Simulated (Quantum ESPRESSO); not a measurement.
# Magnetic state of Mn2As from several starts

Wanted: the moments of Mn2As and the energy of each order that was tried.

Calculated with Quantum ESPRESSO 7.5; PBEsol; plane waves with GBRV 1.5 PBEsol potentials, no spin-orbit coupling.

This is a report of a sequence of runs, with most program output left out.

## 1. The structure

The structure is tetragonal, space group P4/nmm (No. 129). The conventional cell has a = 3.769 Å, b = 3.769 Å, c = 6.278 Å, α = 90.00°, β = 90.00°, γ = 90.00°. Mn has 4 As at 2.51 Å and 8 Mn at 2.67 to 2.80 Å nearest. Mn has 5 As at 2.54 to 2.70 Å and 4 Mn at 2.80 Å nearest. As has 9 Mn at 2.51 to 2.70 Å nearest. Farther neighbours are not listed.

The cell comes from the Crystallography Open Database.

## 2. Run 1, typed as ferro ++++

The signs are those of the starting moments on the seeded atoms, the atoms that are given a moment.

The input, pw.in:

```
&CONTROL
  calculation = 'scf'
  prefix = 'pwscf'
  outdir = './tmp'
  pseudo_dir = './pseudo'
  disk_io = 'nowf'
/
&SYSTEM
  ibrav = 0
  celldm(1) = 8
  nat = 6
  ntyp = 2
  ecutwfc = 40
  ecutrho = 280
  nbnd = 53
  occupations = 'smearing'
  smearing = 'fd'
  degauss = 0.00734986
  nspin = 2
  starting_magnetization(1) = 0.2333
  starting_magnetization(2) = 0
/
&ELECTRONS
  conv_thr = 1.2d-08
  electron_maxstep = 150
  mixing_beta = 0.3
/
ATOMIC_SPECIES
Mn     54.9380 mn_pbesol_v1.5.uspp.F.UPF
As     74.9216 as_pbesol_v1.uspp.F.UPF
CELL_PARAMETERS alat
   0.8902972204643    0.0000000000000    0.0000000000000
   0.0000000000000    0.8902972204643    0.0000000000000
   0.0000000000000    0.0000000000000    1.4829625763001
ATOMIC_POSITIONS crystal
Mn      0.0000000000    0.0000000000    0.0000000000
Mn      0.5000000000    0.5000000000    0.0000000000
Mn      0.5000000000    0.0000000000    0.6700000000
Mn      0.0000000000    0.5000000000    0.3300000000
As      0.5000000000    0.0000000000    0.2650000000
As      0.0000000000    0.5000000000    0.7350000000
K_POINTS automatic
8 8 4 0 0 0
```

Command:

```
OMP_NUM_THREADS=1 mpirun -n 4 pw.x -nk 4 -in pw.in > pw.out
```

Wall time 72 s (4 MPI ranks of Arm Neoverse V2, shared host); peak memory 0.64 GiB; 4.8 min of CPU time.

Spin moment in the atom's sphere by atom:

```tsv
atom	spin moment in the atom's sphere (μB)
Mn1	2.02
Mn2	2.02
Mn3	3.25
Mn4	3.25
As5	-0.10
As6	-0.10
```

This step gave:

```yaml
smearing_term_ts: 0.1626 eV
magnetization: 10.69 μB
absolute_magnetization: 11.38 μB
final_state: ferromagnetic
```

## 3. Start 2: antiferro ++−−

The input, pw.in:

```
&CONTROL
  calculation = 'scf'
  prefix = 'pwscf'
  outdir = './tmp'
  pseudo_dir = './pseudo'
  disk_io = 'nowf'
/
&SYSTEM
  ibrav = 0
  celldm(1) = 8
  nat = 6
  ntyp = 3
  ecutwfc = 40
  ecutrho = 280
  nbnd = 46
  occupations = 'smearing'
  smearing = 'fd'
  degauss = 0.00734986
  nspin = 2
  starting_magnetization(1) = 0.2333
  starting_magnetization(2) = -0.2333
  starting_magnetization(3) = 0
/
&ELECTRONS
  conv_thr = 1.2d-08
  electron_maxstep = 150
  mixing_beta = 0.3
/
ATOMIC_SPECIES
Mn1    54.9380 mn_pbesol_v1.5.uspp.F.UPF
Mn2    54.9380 mn_pbesol_v1.5.uspp.F.UPF
As     74.9216 as_pbesol_v1.uspp.F.UPF
CELL_PARAMETERS alat
   0.8902972204643    0.0000000000000    0.0000000000000
   0.0000000000000    0.8902972204643    0.0000000000000
   0.0000000000000    0.0000000000000    1.4829625763001
ATOMIC_POSITIONS crystal
Mn1     0.0000000000    0.0000000000    0.0000000000
Mn1     0.5000000000    0.5000000000    0.0000000000
Mn2     0.5000000000    0.0000000000    0.6700000000
Mn2     0.0000000000    0.5000000000    0.3300000000
As      0.5000000000    0.0000000000    0.2650000000
As      0.0000000000    0.5000000000    0.7350000000
K_POINTS automatic
8 8 4 0 0 0
```

Run time: 65 s. Hardware: 4 MPI ranks; peak memory 0.63 GiB.

Spin moment in the atom's sphere by atom:

```tsv
atom	spin moment in the atom's sphere (μB)
Mn1	2.18
Mn2	2.18
Mn3	-3.44
Mn4	-3.44
As5	-0.02
As6	-0.02
```

This step gave:

```yaml
smearing_term_ts: 0.1290 eV
magnetization: -2.713 μB
absolute_magnetization: 12.12 μB
final_state: ferrimagnetic
```

## 4. Start 3: antiferro +−+−

Edit pw.in of step 3 so:

```diff
@@ -38,4 +38,4 @@
 Mn1     0.0000000000    0.0000000000    0.0000000000
-Mn1     0.5000000000    0.5000000000    0.0000000000
-Mn2     0.5000000000    0.0000000000    0.6700000000
+Mn2     0.5000000000    0.5000000000    0.0000000000
+Mn1     0.5000000000    0.0000000000    0.6700000000
 Mn2     0.0000000000    0.5000000000    0.3300000000
```

The job ended after 2.3 min (4 MPI ranks; peak memory 0.72 GiB).

Spin moment in the atom's sphere by atom:

```tsv
atom	spin moment in the atom's sphere (μB)
Mn1	2.26
Mn2	-2.26
Mn3	3.34
Mn4	-3.34
As5	-0.01
As6	0.01
```

This step gave:

```yaml
smearing_term_ts: 0.2002 eV
magnetization: 0 μB
absolute_magnetization: 12.16 μB
final_state: antiferromagnetic
```

## 5. Start 4: no spin polarisation

The input, pw.in:

```
&CONTROL
  calculation = 'scf'
  prefix = 'pwscf'
  outdir = './tmp'
  pseudo_dir = './pseudo'
  disk_io = 'nowf'
/
&SYSTEM
  ibrav = 0
  celldm(1) = 8
  nat = 6
  ntyp = 2
  ecutwfc = 40
  ecutrho = 280
  nbnd = 46
  occupations = 'smearing'
  smearing = 'fd'
  degauss = 0.00734986
/
&ELECTRONS
  conv_thr = 1.2d-08
  electron_maxstep = 150
  mixing_beta = 0.3
/
ATOMIC_SPECIES
Mn     54.9380 mn_pbesol_v1.5.uspp.F.UPF
As     74.9216 as_pbesol_v1.uspp.F.UPF
CELL_PARAMETERS alat
   0.8902972204643    0.0000000000000    0.0000000000000
   0.0000000000000    0.8902972204643    0.0000000000000
   0.0000000000000    0.0000000000000    1.4829625763001
ATOMIC_POSITIONS crystal
Mn      0.0000000000    0.0000000000    0.0000000000
Mn      0.5000000000    0.5000000000    0.0000000000
Mn      0.5000000000    0.0000000000    0.6700000000
Mn      0.0000000000    0.5000000000    0.3300000000
As      0.5000000000    0.0000000000    0.2650000000
As      0.0000000000    0.5000000000    0.7350000000
K_POINTS automatic
8 8 4 0 0 0
```

It took 37 s on 4 MPI ranks; peak memory 0.48 GiB; 2.5 min of CPU time.

This step gave:

| Item | Value |
| --- | --- |
| smearing term TS | 0.3546 eV |
| final state | non-magnetic (no spin polarisation) |

## 6. Energies of the orders

An order is kept where moments of 0.15 μB or more survive with the typed signs; meshes match where a doubled cell samples the same k points as the first cell.

Ferrimagnetic means that a moment over 0.15 μB on a transition or rare-earth metal, induced ones included, opposes the net moment. Orders:

```tsv
start	final state	typed order kept	energy over the lowest (meV a seeded atom)	largest site moment (μB)	net moment (μB a cell of the first run)	mesh matched	CPU time (s)
ferro ++++	ferromagnetic	yes	94.88	3.249	10.69	yes	287.8
antiferro ++--	ferrimagnetic	yes	0	3.437	2.713	yes	260.7
antiferro +-+-	antiferromagnetic	yes	71.69	3.338	0	yes	543.7
no spin polarisation	non-magnetic	-	556.5	0	0	yes	149.5
```

## 7. Energy mapping

E = −Σ J e·e over ordered pairs of unit vectors, so each pair counts twice. As many shells are taken as there are differences of energy, so the couplings are solved for and no residual tests the model; further shells are folded in, and shells whose pairs keep their relative signs in all orders cancel and are not probed. Couplings from the energies:

```tsv
pair	distance (Å)	neighbours an atom	J (meV)
Mn-Mn	2.665	2	6.062
Mn-Mn	2.801	4	-11.86
```

## 8. Summary of results

| Property | Result |
| --- | --- |
| lowest state found | ferrimagnetic (from antiferro ++--) |
| largest site moment | 3.44 μB |
| next state with moments | antiferromagnetic, 71.7 meV a seeded atom higher |
| state without moments | 556 meV a seeded atom higher |
| J of the weightiest shell (Mn-Mn, 2.80 Å; E = −Σ J e·e, ordered pairs) | -11.9 meV |

Forming the moments gains more than four times the spread of the orders, as local moments do. The largest moment changes by 5.5 % between the kept orders, a modest change. Only these 4 starts were compared; other wavevectors, canted and longer-period orders were not. Energies are free energies at an electronic temperature of 1160 K, which lowers moments and differences where the moments are itinerant.

[Logs and program files are shortened in this print: banners, set-up blocks, solver, clock and traceback lines can be left out without a mark of their own.]

[Logs are printed without paths, hosts, clocks, repeated set-up lines and the standing remarks that a program may print on its own settings, such as how far it seeks lower states.]

[Hosts, paths, dates, database ids (printed as entryN), source tags and the programs' standing remarks are cut or masked in the printed files.]

[Where a cell is said to come from a database of computed structures, the database is the Materials Project.]
